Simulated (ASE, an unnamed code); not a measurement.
# Molecular dynamics of CuH12C6N2O8 (P-1) (116 atoms), part 4 of 4

How do the atoms of CuH12C6N2O8 (P-1) (116 atoms) move, and what local order do they keep?

unnamed code; Kohn-Sham DFT, PBEsol, PAW (set soft_2), plane waves.

The cell: 4 Cu, 48 H, 24 C, 8 N and 32 O. The functional has no dispersion term. The main run has no spin polarisation.

So far. Step 3 (Dynamics started at 400 K): Over the second half of 57 fs the temperature averages 263 K with swings of 23 K r.m.s. The conserved energy stays within 0.13 meV/atom, peak to peak. From first frame to last H has the largest mean square displacement, 0.21 Å² at the end; the farthest move is 1.18 Å. The mean temperature of 263 K lies well off the 400 K of the input, so the thermostat hasn't yet brought the run to equilibrium. The run spans 0.06 ps, too short for its means to be equilibrium values.

## (7) Other settings

Changed here: accuracy = "low", magnetization.spin_polarized = true, scf.occupations.method = "methfessel_paxton", scf.occupations.width = 0.01 and starting moments = "other".

This step: Kohn-Sham DFT, PBEsol, PAW (set soft_2), plane waves (unnamed code).

Input file input.yaml:

```yaml
crystal:
  lattice:
    - [9.6408, 0.0, 0.0]
    - [3.40124, 12.63978, 0.0]
    - [0.2181, 0.3484, 8.6995]
  atoms:
    - { symbol: Cu, position: [0.9992, 0.00116, 0.99595], spin: -1.0 }
    - { symbol: H, position: [0.28493, 0.43291, 0.24026], spin: 2.0 }
    - { symbol: H, position: [0.2349, 0.06099, 0.79009], spin: 2.0 }
    - { symbol: H, position: [0.30478, 0.11539, 0.45784], spin: -0.5 }
    - { symbol: H, position: [0.19573, 0.40109, 0.5267], spin: -0.5 }
    - { symbol: H, position: [0.40532, 0.21633, 0.43393], spin: 4.0 }
    - { symbol: H, position: [0.13886, 0.28192, 0.5742], spin: -0.5 }
    - { symbol: H, position: [0.47399, 0.09455, 0.52707], spin: 1.0 }
    - { symbol: H, position: [0.02438, 0.38769, 0.48733], spin: -1.0 }
    - { symbol: H, position: [0.31021, 0.35414, 0.06889], spin: -2.0 }
    - { symbol: H, position: [0.20555, 0.15219, 0.93907], spin: -2.0 }
    - { symbol: H, position: [0.20139, 0.30781, 0.17421], spin: -2.0 }
    - { symbol: H, position: [0.32742, 0.18483, 0.8261], spin: 0.5 }
    - { symbol: C, position: [0.44545, 0.09821, 0.27816], spin: -2.0 }
    - { symbol: C, position: [0.05989, 0.4019, 0.72595], spin: 4.0 }
    - { symbol: C, position: [0.39924, 0.13522, 0.43352], spin: -1.0 }
    - { symbol: C, position: [0.10639, 0.36997, 0.57237], spin: 1.0 }
    - { symbol: C, position: [0.051, 0.14869, 0.19532], spin: -1.0 }
    - { symbol: C, position: [0.44913, 0.36305, 0.79187], spin: 0.5 }
    - { symbol: "N", position: [0.41127, 0.02581, 0.20986], spin: -0.5 }
    - { symbol: "N", position: [0.08301, 0.48193, 0.79819], spin: -1.0 }
    - { symbol: O, position: [0.33024, 0.47555, 0.31407], spin: 4.0 }
    - { symbol: O, position: [0.18052, 0.02313, 0.70855], spin: -0.5 }
    - { symbol: O, position: [0.09432, 0.22509, 0.24781], spin: 2.0 }
    - { symbol: O, position: [0.41567, 0.28666, 0.73343], spin: 0.5 }
    - { symbol: O, position: [0.07535, 0.12584, 0.05506], spin: 1.0 }
    - { symbol: O, position: [0.40841, 0.39421, 0.92762], spin: 0.5 }
    - { symbol: O, position: [0.22443, 0.37393, 0.14051], spin: -0.5 }
    - { symbol: O, position: [0.2964, 0.12268, 0.88008], spin: 4.0 }
    - { symbol: Cu, position: [0.99277, 0.50043, 0.00731], spin: -4.0 }
    - { symbol: H, position: [0.28092, 0.93012, 0.21391], spin: -0.5 }
    - { symbol: H, position: [0.19736, 0.58483, 0.78268], spin: -0.5 }
    - { symbol: H, position: [0.29016, 0.63943, 0.45803], spin: -4.0 }
    - { symbol: H, position: [0.23721, 0.86201, 0.55432], spin: -2.0 }
    - { symbol: H, position: [0.42796, 0.70932, 0.4729], spin: -1.0 }
    - { symbol: H, position: [0.12273, 0.77279, 0.55192], spin: -1.0 }
    - { symbol: H, position: [0.4732, 0.57376, 0.52663], spin: 0.5 }
    - { symbol: H, position: [0.06962, 0.90652, 0.46555], spin: -4.0 }
    - { symbol: H, position: [0.28623, 0.84912, 0.04388], spin: -0.5 }
    - { symbol: H, position: [0.21205, 0.66715, 0.95857], spin: -0.5 }
    - { symbol: H, position: [0.16798, 0.81666, 0.16276], spin: 0.5 }
    - { symbol: H, position: [0.32645, 0.68582, 0.82099], spin: 2.0 }
    - { symbol: C, position: [0.44724, 0.60602, 0.29812], spin: 1.0 }
    - { symbol: C, position: [0.06624, 0.8918, 0.71393], spin: 1.0 }
    - { symbol: C, position: [0.40755, 0.63245, 0.45617], spin: -0.5 }
    - { symbol: C, position: [0.1281, 0.85746, 0.56147], spin: 2.0 }
    - { symbol: C, position: [0.03114, 0.6472, 0.18742], spin: 1.0 }
    - { symbol: C, position: [0.45225, 0.84173, 0.80516], spin: -1.0 }
    - { symbol: "N", position: [0.40461, 0.53129, 0.2343], spin: 4.0 }
    - { symbol: "N", position: [0.10385, 0.96497, 0.78774], spin: -2.0 }
    - { symbol: O, position: [0.32109, 0.97783, 0.28334], spin: 4.0 }
    - { symbol: O, position: [0.16526, 0.53167, 0.71658], spin: 4.0 }
    - { symbol: O, position: [0.07486, 0.7198, 0.25705], spin: 2.0 }
    - { symbol: O, position: [0.41785, 0.76445, 0.74499], spin: 4.0 }
    - { symbol: O, position: [0.05396, 0.62212, 0.05026], spin: 0.5 }
    - { symbol: O, position: [0.41314, 0.87216, 0.94084], spin: -0.5 }
    - { symbol: O, position: [0.19845, 0.87605, 0.10731], spin: -2.0 }
    - { symbol: O, position: [0.28374, 0.63431, 0.88129], spin: -1.0 }
    - { symbol: Cu, position: [0.50465, 0.98971, 0.0056], spin: 1.0 }
    - { symbol: H, position: [0.77934, 0.43226, 0.21839], spin: 2.0 }
    - { symbol: H, position: [0.70356, 0.08143, 0.76898], spin: -4.0 }
    - { symbol: H, position: [0.83732, 0.09192, 0.49283], spin: -0.5 }
    - { symbol: H, position: [0.68277, 0.42497, 0.5164], spin: -1.0 }
    - { symbol: H, position: [0.92221, 0.19603, 0.46874], spin: 4.0 }
    - { symbol: H, position: [0.61948, 0.30949, 0.54507], spin: -1.0 }
    - { symbol: H, position: [0.0308, 0.07427, 0.50962], spin: 4.0 }
    - { symbol: H, position: [0.50174, 0.42294, 0.46618], spin: 1.0 }
    - { symbol: H, position: [0.79523, 0.34951, 0.03033], spin: -0.5 }
    - { symbol: H, position: [0.69735, 0.14073, 0.94183], spin: 2.0 }
    - { symbol: H, position: [0.67634, 0.30934, 0.15278], spin: -2.0 }
    - { symbol: H, position: [0.79849, 0.19408, 0.82661], spin: -1.0 }
    - { symbol: C, position: [0.95566, 0.09306, 0.28539], spin: -2.0 }
    - { symbol: C, position: [0.54411, 0.42001, 0.70698], spin: 2.0 }
    - { symbol: C, position: [0.93044, 0.11306, 0.45133], spin: 1.0 }
    - { symbol: C, position: [0.59275, 0.39307, 0.55037], spin: -1.0 }
    - { symbol: C, position: [0.55167, 0.14442, 0.18739], spin: 4.0 }
    - { symbol: C, position: [0.96092, 0.35459, 0.81581], spin: -1.0 }
    - { symbol: "N", position: [0.92083, 0.02169, 0.20548], spin: -2.0 }
    [... 32 atom lines left out ...]
    - { symbol: O, position: [0.56594, 0.74234, 0.23974], spin: -0.5 }
    - { symbol: O, position: [0.9445, 0.75527, 0.7549], spin: 1.0 }
    - { symbol: O, position: [0.58636, 0.60578, 0.07459], spin: -0.5 }
    - { symbol: O, position: [0.91767, 0.88172, 0.92805], spin: 1.0 }
    - { symbol: O, position: [0.71915, 0.87108, 0.11235], spin: -4.0 }
    - { symbol: O, position: [0.78905, 0.63519, 0.87944], spin: 2.0 }
kpoints:
  mp_grid: { grid: [2, 1, 2] }
hamiltonian:
  xc: pbesol
scf:
  occupations: { method: methfessel_paxton, width: 0.01 }
output:
  forces: true
  stress: true
  populations: true
  dos:
    method: { smearing: { sigma: 0.1 } }
    de: 0.1
    projected: { site_lists: { C: [C], Cu: [Cu], H: [H], "N": ["N"], O: [O] } }
  eigenvalues: true
accuracy: low
magnetization:
  spin_polarized: true
```

The run is started by

```console
> dft run input.yaml --threads 4 --pin off --max-ram 15872MiB --backend cpu --events-out ev --progress --plain --runs-dir out
```

Numbers of over 12 decimals in the logs are rounded to 6 here.

Log:

```text
Engine: dft, x86_64-unknown-linux-gnu
Pseudopotentials: kind: paw
Pseudopotential: Cu, paw, valence charge 19, recommended cutoff 420 eV (normal), Cu.paw
Pseudopotential: H, paw, valence charge 1, recommended cutoff 420 eV (normal), H.paw
Pseudopotential: C, paw, valence charge 4, recommended cutoff 420 eV (normal), C.paw
Pseudopotential: N, paw, valence charge 5, recommended cutoff 420 eV (normal), N.paw
Pseudopotential: O, paw, valence charge 6, recommended cutoff 420 eV (normal), O.paw
[... 3 lines on functional and potentials left out ...]
Crystal: 116 atoms, lattice volume = 1060.100 Å³
Basis set: ecut = 420 eV, 20695 PW (Γ), exchange–correlation on 144×180×120 points (8 copies of the dense FFT grid, shifted against one another)
Bands: 445, of which v1, the nominal top of the filled ones, is band 226 counted from 1 (225 counted from 0)
Symmetry: 1 space group operations
Space group: P1 (ITA 1), of the structure as read, at distance tolerance 1.0e-4 Å
Magnetic group: BNS 1.1 (UNI 1), of the structure as read, at distance tolerance 1.0e-4 Å
k-points: 4
[... 15 lines on functional and potentials left out ...]
Initial density: superposition of atomic densities (chi_scale 0.1, normalization cell, long waves kept (reshape's long-wave potential 0.28 eV rms))
Starting moments: Σ|m| = 204.5 μB on 116 of 116 sites
Initial wavefunctions: pseudopotential atomic-orbital guess
Functional: x = pbesol(κ = 0.804, μ = 0.123457), c = pbesol(β = 0.046)
SCF iter   1: F=—  HF=-53958.297339 eV  |F-HF|=—  |Δ(HF+E_count)|=         —  Δρ=1.90e-1 (↑1.90e-1 ↓1.39e-1)  dr2=2.96e2  dr2_m=2.07e2  M=4.000 μB ∫|m|=25.478 μB  β_m=0.30  ethr=3.10e-3  ⟨swp⟩=5.5  Hψ=15537  notcnv=0  defer=1053
preconditioner: auto → Resta (q_TF=auto, 2.367 Å⁻¹)  ε∞=2.3  [insulator: Δε(μ)=0.073 eV  Ē_g=20.305 eV  σ=0.010 eV  W_gap=1.00  n_scr=240 (ndim 8)  ℏωp=23.1 eV  f_vac=0.041  D(μ)=-0.00/eV (n_scr^D=0)  ε∞_Penn≈2.3]
spin=Collinear: Resta preconditioning applied to the charge; magnetization (m = ρ↑ − ρ↓) channel mixes plain (no charge-response kernel on spin).
SCF iter   2: F=—  HF=-53942.059337 eV  |F-HF|=—  |Δ(HF+E_count)|=    1.62e1  S|Δr|=    0.00e0  Δρ=1.19e-1 (↑1.09e-1 ↓1.19e-1)  dr2=6.96e1  dr2_m=1.12e2  M=0.000 μB ∫|m|=19.437 μB  β_m=0.30  ethr=3.10e-3  ⟨swp⟩=4.0  Hψ=6634  notcnv=0  defer=1637
SCF iter   3: F=—  HF=-53959.771580 eV  |F-HF|=—  |Δ(HF+E_count)|=    1.77e1  S|Δr|=    0.00e0  Δρ=9.19e-2 (↑8.78e-2 ↓9.19e-2)  dr2=7.45e1  dr2_m=6.11e1  M=0.064 μB ∫|m|=15.591 μB  β_m=0.30  ethr=3.10e-3  ⟨swp⟩=2.6  Hψ=5502  notcnv=0  defer=1637
SCF iter   4: F=—  HF=-53974.157380 eV  |F-HF|=—  |Δ(HF+E_count)|=    1.44e1  S|Δr|=    0.00e0  Δρ=7.40e-2 (↑7.40e-2 ↓7.37e-2)  dr2=5.43e1  dr2_m=3.91e1  M=0.000 μB ∫|m|=11.311 μB  β_m=0.30  ethr=3.10e-3  ⟨swp⟩=3.9  Hψ=8026  notcnv=0  defer=1635
SCF iter   5: F=—  HF=-53981.452886 eV  |F-HF|=—  |Δ(HF+E_count)|=    7.30e0  S|Δr|=    0.00e0  Δρ=8.47e-2 (↑8.47e-2 ↓6.14e-2)  dr2=1.45e2  dr2_m=2.26e1  M=0.000 μB ∫|m|=8.804 μB  β_m=0.30  ethr=3.10e-3  ⟨swp⟩=2.9  Hψ=5477  notcnv=0  defer=1638
SCF iter   6: F=—  HF=-53980.842611 eV  |F-HF|=—  |Δ(HF+E_count)|=   6.10e-1  S|Δr|=    0.00e0  Δρ=4.38e-2 (↑4.38e-2 ↓4.06e-2)  dr2=2.61e1  dr2_m=1.19e1  M=0.000 μB ∫|m|=7.227 μB  β_m=0.30  ethr=3.10e-3  ⟨swp⟩=2.4  Hψ=5749  notcnv=0  defer=1638
SCF iter   7: F=—  HF=-53981.028779 eV  |F-HF|=—  |Δ(HF+E_count)|=   1.86e-1  S|Δr|=    0.00e0  Δρ=2.84e-2 (↑2.84e-2 ↓2.58e-2)  dr2=1.27e0  dr2_m=6.66e0  M=-2.002 μB ∫|m|=8.334 μB  β_m=0.30  ethr=3.10e-3  ⟨swp⟩=2.4  Hψ=4455  notcnv=0  defer=1638
SCF iter   8: F=—  HF=-53982.694187 eV  |F-HF|=—  |Δ(HF+E_count)|=    1.67e0  S|Δr|=    0.00e0  Δρ=2.76e-2 (↑2.40e-2 ↓2.76e-2)  dr2=1.20e1  dr2_m=4.11e0  M=0.006 μB ∫|m|=6.074 μB  β_m=0.30  ethr=2.82e-4  ⟨swp⟩=2.6  Hψ=4466  notcnv=0  defer=1639
SCF iter   9: F=—  HF=-53983.859445 eV  |F-HF|=—  |Δ(HF+E_count)|=    1.17e0  S|Δr|=    0.00e0  Δρ=2.85e-2 (↑2.85e-2 ↓2.42e-2)  dr2=1.78e1  dr2_m=3.08e0  M=0.000 μB ∫|m|=5.209 μB  β_m=0.30  ethr=2.82e-4  ⟨swp⟩=5.6  Hψ=5355  notcnv=0  defer=1631
SCF iter  10: F=—  HF=-53984.630271 eV  |F-HF|=—  |Δ(HF+E_count)|=   7.71e-1  S|Δr|=    0.00e0  Δρ=2.52e-2 (↑2.52e-2 ↓1.79e-2)  dr2=1.48e1  dr2_m=1.92e0  M=0.000 μB ∫|m|=4.572 μB  β_m=0.30  ethr=2.82e-4  ⟨swp⟩=4.1  Hψ=5251  notcnv=0  defer=1635
SCF iter  11: F=—  HF=-53984.157570 eV  |F-HF|=—  |Δ(HF+E_count)|=   4.73e-1  S|Δr|=    0.00e0  Δρ=1.29e-2 (↑1.29e-2 ↓1.25e-2)  dr2=7.72e-2  dr2_m=1.55e0  M=-2.000 μB ∫|m|=5.631 μB  β_m=0.30  ethr=2.82e-4  ⟨swp⟩=4.5  Hψ=3712  notcnv=0  defer=1633
Error: SIGTERM received: cancelled by the caller after 11 completed SCF iterations
```

Run time: 63 s. Hardware: 4 threads of Intel Xeon Platinum 8375C at 2.90GHz (Ice Lake), shared host; peak memory 8 GiB.

Residual by cycle:

cycle, log10 residual and a bar from the least value:
```
        1        2.5 ##############################
        2        1.8 #########################
        3        1.9 #########################
        4        1.7 ########################
        5        2.2 ###########################
        6        1.4 #####################
        7        0.1 ##########
        8        1.1 ##################
        9        1.3 ####################
       10        1.2 ###################
       11       -1.1
```

The run was cut off at its time limit.

After 11 cycles the residual stands at 0.077.

The program's message: “Error: SIGTERM received: cancelled by the caller after 11 completed SCF iterations”

The session had allowed this step about 63 s.

Runs without a result: accuracy = "low", magnetization.spin_polarized = true, scf.occupations.method = "methfessel_paxton", scf.occupations.width = 0.01 and starting moments = "other" (cut at the time limit).

## (8) What came out

| Quantity | Value |
| --- | --- |
| mean temperature, second half | 262.9 K |
| temperature swing, second half | 23.14 K |
| slope of the conserved energy against time, by least squares | 0.1727 meV/atom/ps |
| free energy per atom | -465.3800 eV/atom |
| density | 1.903 g/cm³ |
| pressure | 0.1926 GPa |
| r.m.s. force component | 0.8877 eV/Å |
| wall time of the 4 DFT runs | 14 min |

In words: Over the second half of 57 fs the temperature averages 263 K with swings of 23 K r.m.s. The conserved energy stays within 0.13 meV/atom, peak to peak. The mean temperature of 263 K lies well off the 400 K of the input, so the thermostat hasn't yet brought the run to equilibrium. The run spans 0.06 ps, too short for its means to be equilibrium values. 16 levels are partly filled, by over 2 % (on the run's k-points): no clear gap opens at this level.

**Limits.** The dynamics ran on a 1×1×1 mesh and the single point on 2×1×2, so their forces and energies differ by that too. The pressure of a single frame lacks the kinetic term, about 0.40 GPa here.

[Logs are printed without paths, hosts, clocks, repeated set-up lines and the standing remarks that a program may print on its own settings, such as how far it seeks lower states.]

[Hosts, paths, dates, database ids (printed as entryN), source tags and the programs' standing remarks are cut or masked in the printed files.]
